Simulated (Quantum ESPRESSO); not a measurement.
# Collinear magnetic orders of GdIn3 with Quantum ESPRESSO

Wanted: the moments of GdIn3 and the energy of each order that was tried.

Method: PBE with U = 6 eV on Gd f (atomic projectors); plane waves with SSSP 1.3 efficiency PBE potentials, no spin-orbit coupling, in Quantum ESPRESSO 7.5.

**1. The structure**

Symmetry: Pm-3m, No. 221, cubic system. Conventional cell: a = 4.639 Å, b = 4.639 Å, c = 4.639 Å, α = 90.00°, β = 90.00°, γ = 90.00°. Gd has 12 In at 3.28 Å nearest. Nearest to In lie 4 Gd at 3.28 Å and 8 In at 3.28 Å. Farther neighbours are not listed.

Coordinates:

```cif
data_structure
_symmetry_space_group_name_H-M 'Pm-3m'
_symmetry_Int_Tables_number 221
_cell_length_a 4.6393
_cell_length_b 4.6393
_cell_length_c 4.6393
_cell_angle_alpha 90.000
_cell_angle_beta 90.000
_cell_angle_gamma 90.000
_cell_volume 99.85
loop_
_atom_site_label
_atom_site_type_symbol
_atom_site_symmetry_multiplicity
_atom_site_Wyckoff_symbol
_atom_site_fract_x
_atom_site_fract_y
_atom_site_fract_z
_atom_site_occupancy
Gd1 Gd 1 a 0.00000 0.00000 0.00000 1
In1 In 3 c 0.50000 0.00000 0.50000 1
```

The cell comes from Materials Project 2023-11-01, a database of computed structures, and need not be the stable phase.

**2. Run 1 (ferro +)**

The signs are those of the starting moments on the seeded atoms, the atoms that are given a moment.

Contents of pw.in:

```
&CONTROL
  calculation = 'scf'
  prefix = 'pwscf'
  outdir = './tmp'
  pseudo_dir = './pseudo'
  disk_io = 'nowf'
/
&SYSTEM
  ibrav = 0
  celldm(1) = 8
  nat = 4
  ntyp = 2
  ecutwfc = 50
  ecutrho = 400
  nbnd = 41
  occupations = 'smearing'
  smearing = 'fd'
  degauss = 0.00367493
  nspin = 2
  starting_magnetization(1) = 0.3889
  starting_magnetization(2) = 0
/
&ELECTRONS
  conv_thr = 8d-09
  electron_maxstep = 150
  mixing_beta = 0.3
/
ATOMIC_SPECIES
Gd    157.2500 Gd.paw.z_18.atompaw.wentzcovitch.v1.2.upf
In    114.8180 In.pbe-dn-rrkjus_psl.0.2.2.UPF
CELL_PARAMETERS alat
   1.0958853136559    0.0000000000000    0.0000000000000
   0.0000000000000    1.0958853136559    0.0000000000000
   0.0000000000000    0.0000000000000    1.0958853136559
ATOMIC_POSITIONS crystal
Gd      0.0000000000    0.0000000000    0.0000000000
In      0.5000000000    0.0000000000    0.5000000000
In      0.0000000000    0.5000000000    0.5000000000
In      0.5000000000    0.5000000000    0.0000000000
K_POINTS automatic
8 8 8 0 0 0
HUBBARD {atomic}
U Gd-4f 6.0000
```

The run is started by

```console
$ OMP_NUM_THREADS=1 mpirun -n 8 pw.x -nk 8 -in pw.in > pw.out
```

The log of the run:

```text
Program PWSCF v.7.5 starts

     file Gd.paw.z_18.atompaw.wentzcovitch.v1.2.upf: wavefunction(s)  6S 0P 5D 0D 4F 0F renormalized
     file In.pbe-dn-rrkjus_psl.0.2.2.UPF: wavefunction(s)  5S renormalized
     Message from routine setup:
     using ibrav=0 with symmetry is DISCOURAGED, use correct ibrav instead

     K-points division:     npool     =       8
     Subspace diagonalization in iterative solution of the eigenvalue problem:

     G-vector sticks info
     --------------------
     sticks:   dense  smooth     PW     G-vecs:    dense   smooth      PW
     Sum        2449    1225    357                91047    32231    5185

     Using Slab Decomposition

     bravais-lattice index     =            0
     lattice parameter (alat)  =       8.0000  a.u.
     unit-cell volume          =     673.8532 (a.u.)^3
     number of atoms/cell      =            4
     number of atomic types    =            2
     number of electrons       =        57.00
     number of Kohn-Sham states=           41
     kinetic-energy cutoff     =      50.0000  Ry
     charge density cutoff     =     400.0000  Ry
     scf convergence threshold =      8.0E-09
     mixing beta               =       0.3000
     number of iterations used =            8  plain     mixing
     Exchange-correlation= PBE
                           (   1   4   3   4   0   0   0)
     Hubbard projectors: atomic
     Hubbard parameters of DFT+U (Dudarev formulation) in eV:
     U(Gd-4f) =  6.0000

     Internal variables: lda_plus_u =T, lda_plus_u_kind = 0

     Internal variables: orbital_resolved =F, hub_pot_fix =F, apply_U = F

     celldm(1)=   8.000000  celldm(2)=   0.000000  celldm(3)=   0.000000
     celldm(4)=   0.000000  celldm(5)=   0.000000  celldm(6)=   0.000000

     crystal axes: (cart. coord. in units of alat)
               a(1) = (   1.095885   0.000000   0.000000 )
               a(2) = (   0.000000   1.095885   0.000000 )
               a(3) = (   0.000000   0.000000   1.095885 )

     reciprocal axes: (cart. coord. in units 2 pi/alat)
               b(1) = (  0.912504  0.000000  0.000000 )
               b(2) = (  0.000000  0.912504  0.000000 )
               b(3) = (  0.000000  0.000000  0.912504 )

     PseudoPot. # 1 for Gd read from file:
     Gd.paw.z_18.atompaw.wentzcovitch.v1.2.upf
     Pseudo is Projector augmented-wave + core cor, Zval = 18.0
     Generated using ATOMPAW code
     Shape of augmentation charge: BESSEL
     Using radial grid of 1110 points,  8 beta functions with:
                l(1) =   0
                l(2) =   0
                l(3) =   1
                l(4) =   1
                l(5) =   2
                l(6) =   2
                l(7) =   3
                l(8) =   3
     Q(r) pseudized with 0 coefficients

     PseudoPot. # 2 for In read from file:
     In.pbe-dn-rrkjus_psl.0.2.2.UPF
     Pseudo is Ultrasoft + core correction, Zval = 13.0
     Generated using "atomic" code by A. Dal Corso  v.5.0.99 svn rev. 10869
     Using radial grid of 1241 points,  6 beta functions with:
                l(1) =   0
                l(2) =   0
                l(3) =   1
                l(4) =   1
                l(5) =   2
                l(6) =   2
     Q(r) pseudized with 0 coefficients

     atomic species   valence    mass     pseudopotential
     Gd               18.00   157.25000     Gd( 1.00)
     In               13.00   114.81800     In( 1.00)

     Starting magnetic structure
     atomic species   magnetization
     Gd              0.389
     In              0.000

     48 Sym. Ops., with inversion, found

   Cartesian axes

     site n.     atom                  positions (alat units)
         1        Gd     tau(   1) = (   0.0000000   0.0000000   0.0000000  )
         2        In     tau(   2) = (   0.5479427   0.0000000   0.5479427  )
         3        In     tau(   3) = (   0.0000000   0.5479427   0.5479427  )
         4        In     tau(   4) = (   0.5479427   0.5479427   0.0000000  )

     number of k points=    35  Fermi-Dirac smearing, width (Ry)=  0.0037
                       cart. coord. in units 2pi/alat
        k(    1) = (   0.0000000   0.0000000   0.0000000), wk =   0.0019531
        k(    2) = (   0.0000000   0.0000000   0.1140630), wk =   0.0117188
        k(    3) = (   0.0000000   0.0000000   0.2281261), wk =   0.0117188
        k(    4) = (   0.0000000   0.0000000   0.3421891), wk =   0.0117188
        k(    5) = (   0.0000000   0.0000000  -0.4562521), wk =   0.0058594
        [... 30 further k-points ...]

     Dense  grid:    91047 G-vectors     FFT dimensions: (  60,  60,  60)

     Smooth grid:    32231 G-vectors     FFT dimensions: (  40,  40,  40)

     Generating pointlists ...
     new r_m :   0.3196 (alat units)  2.5572 (a.u.) for type    1
     new r_m :   0.3196 (alat units)  2.5572 (a.u.) for type    2

     Initial potential from superposition of free atoms

     starting charge      56.9837, renormalised to      57.0000

     STARTING HUBBARD OCCUPATIONS:

     =================== HUBBARD OCCUPATIONS ===================
     ------------------------ ATOM    1 ------------------------
     Tr[ns(  1)] (up, down, total) =   7.00000  0.00000  7.00000
     Atomic magnetic moment for atom   1 =   7.00000
     [... lines left out ...]
     Number of occupied Hubbard levels =    7.0000

     Atomic wfc used for Hubbard projectors are NOT orthogonalized

     Starting wfcs are   59 randomized atomic wfcs
     Checking if some PAW data can be deallocated...

     Self-consistent Calculation

     iteration #  1     ecut=    50.00 Ry     beta= 0.30
     Davidson diagonalization with overlap
     ethr =  1.00E-02,  avg # of iterations =  4.1

     =================== HUBBARD OCCUPATIONS ===================
     ------------------------ ATOM    1 ------------------------
     Tr[ns(  1)] (up, down, total) =   7.00969  0.03393  7.04362
     Atomic magnetic moment for atom   1 =   6.97577
     [... lines left out ...]
     Number of occupied Hubbard levels =    7.0436

     Threshold (ethr) on eigenvalues was too large:
     Diagonalizing with lowered threshold

     Davidson diagonalization with overlap
     ethr =  5.28E-04,  avg # of iterations =  3.4

     total energy              =   -1118.50875559 Ry
     estimated scf accuracy    <       0.30810321 Ry

     total magnetization       =     7.49 Bohr mag/cell
     absolute magnetization    =     7.75 Bohr mag/cell

     iteration #  2     ecut=    50.00 Ry     beta= 0.30
     Davidson diagonalization with overlap
     ethr =  5.41E-04,  avg # of iterations =  2.3

     total energy              =   -1118.61545255 Ry
     estimated scf accuracy    <       0.13362585 Ry

     total magnetization       =     7.42 Bohr mag/cell
     absolute magnetization    =     7.64 Bohr mag/cell

     iteration #  3     ecut=    50.00 Ry     beta= 0.30
     Davidson diagonalization with overlap
     ethr =  2.34E-04,  avg # of iterations =  2.9

     total energy              =   -1118.64237898 Ry
     estimated scf accuracy    <       0.02263631 Ry

     total magnetization       =     7.30 Bohr mag/cell
     absolute magnetization    =     7.51 Bohr mag/cell

     [... further iterations left out ...]

     iteration #  8     ecut=    50.00 Ry     beta= 0.30
     Davidson diagonalization with overlap
     ethr =  1.17E-08,  avg # of iterations =  3.9

     total energy              =   -1118.64568378 Ry
     estimated scf accuracy    <       0.00000097 Ry

     total magnetization       =     7.17 Bohr mag/cell
     absolute magnetization    =     7.33 Bohr mag/cell

     iteration #  9     ecut=    50.00 Ry     beta= 0.30
     Davidson diagonalization with overlap
     ethr =  1.70E-09,  avg # of iterations =  2.7

     total energy              =   -1118.64568443 Ry
     estimated scf accuracy    <       0.00000035 Ry

     total magnetization       =     7.17 Bohr mag/cell
     absolute magnetization    =     7.33 Bohr mag/cell

     iteration # 10     ecut=    50.00 Ry     beta= 0.30
     Davidson diagonalization with overlap
     ethr =  6.14E-10,  avg # of iterations =  4.3

     total energy              =   -1118.64568506 Ry
     estimated scf accuracy    <       0.00000008 Ry

     total magnetization       =     7.16 Bohr mag/cell
     absolute magnetization    =     7.32 Bohr mag/cell

     iteration # 11     ecut=    50.00 Ry     beta= 0.30
     Davidson diagonalization with overlap
     ethr =  1.33E-10,  avg # of iterations =  3.3

     Magnetic moment per site  (integrated on atomic sphere of radius R)
     atom   1 (R=0.320)  charge= 16.0513  magn=  7.1373
     atom   2 (R=0.320)  charge= 11.8645  magn= -0.0149
     atom   3 (R=0.320)  charge= 11.8645  magn= -0.0149
     atom   4 (R=0.320)  charge= 11.8645  magn= -0.0149

     End of self-consistent calculation

     =================== HUBBARD OCCUPATIONS ===================
     ------------------------ ATOM    1 ------------------------
     Tr[ns(  1)] (up, down, total) =   7.01055  0.01846  7.02901
     Atomic magnetic moment for atom   1 =   6.99210
     [... lines left out ...]
     Number of occupied Hubbard levels =    7.0290

     [... lines left out ...]
     the Fermi energy is    12.2535 ev

!    total energy              =   -1118.64568511 Ry
     estimated scf accuracy    <          7.2E-09 Ry
     smearing contrib. (-TS)   =      -0.00097014 Ry
     internal energy E=F+TS    =   -1118.64471497 Ry

     The total energy is F=E-TS. E is the sum of the following terms:
     one-electron contribution =    -213.62121742 Ry
     hartree contribution      =     156.80829630 Ry
     xc contribution           =    -166.67256362 Ry
     ewald contribution        =    -429.59915853 Ry
     Hubbard energy            =       0.00172778 Ry
     one-center paw contrib.   =    -465.56179948 Ry

     total magnetization       =     7.16 Bohr mag/cell
     absolute magnetization    =     7.32 Bohr mag/cell

     convergence has been achieved in  11 iterations

=------------------------------------------------------------------------------=
   JOB DONE.
=------------------------------------------------------------------------------=
```

It took 4 min on 8 MPI ranks of Intel Xeon at 2.50GHz (Skylake/Cascade Lake), shared host; peak memory 2.2 GiB; 23 min of CPU time.

Spin moment in the atom's sphere by atom:

| atom | spin moment in the atom's sphere (μB) |
| --- | --- |
| Gd1 | 7.14 |
| In2 | -0.01 |
| In3 | -0.01 |
| In4 | -0.01 |

Read from the output:

```yaml
smearing_term_ts: 0.01320 eV
magnetization: 7.165 μB
absolute_magnetization: 7.324 μB
final_state: ferromagnetic
```

(Part 1 of 2 ends here.)

[Logs and program files are shortened in this print: banners, set-up blocks, solver, clock and traceback lines can be left out without a mark of their own.]

[Logs are printed without paths, hosts, clocks, repeated set-up lines and the standing remarks that a program may print on its own settings, such as how far it seeks lower states.]

[Hosts, paths, dates, database ids (printed as entryN), source tags and the programs' standing remarks are cut or masked in the printed files.]

[Where a cell is said to come from a database of computed structures, the database is the Materials Project.]
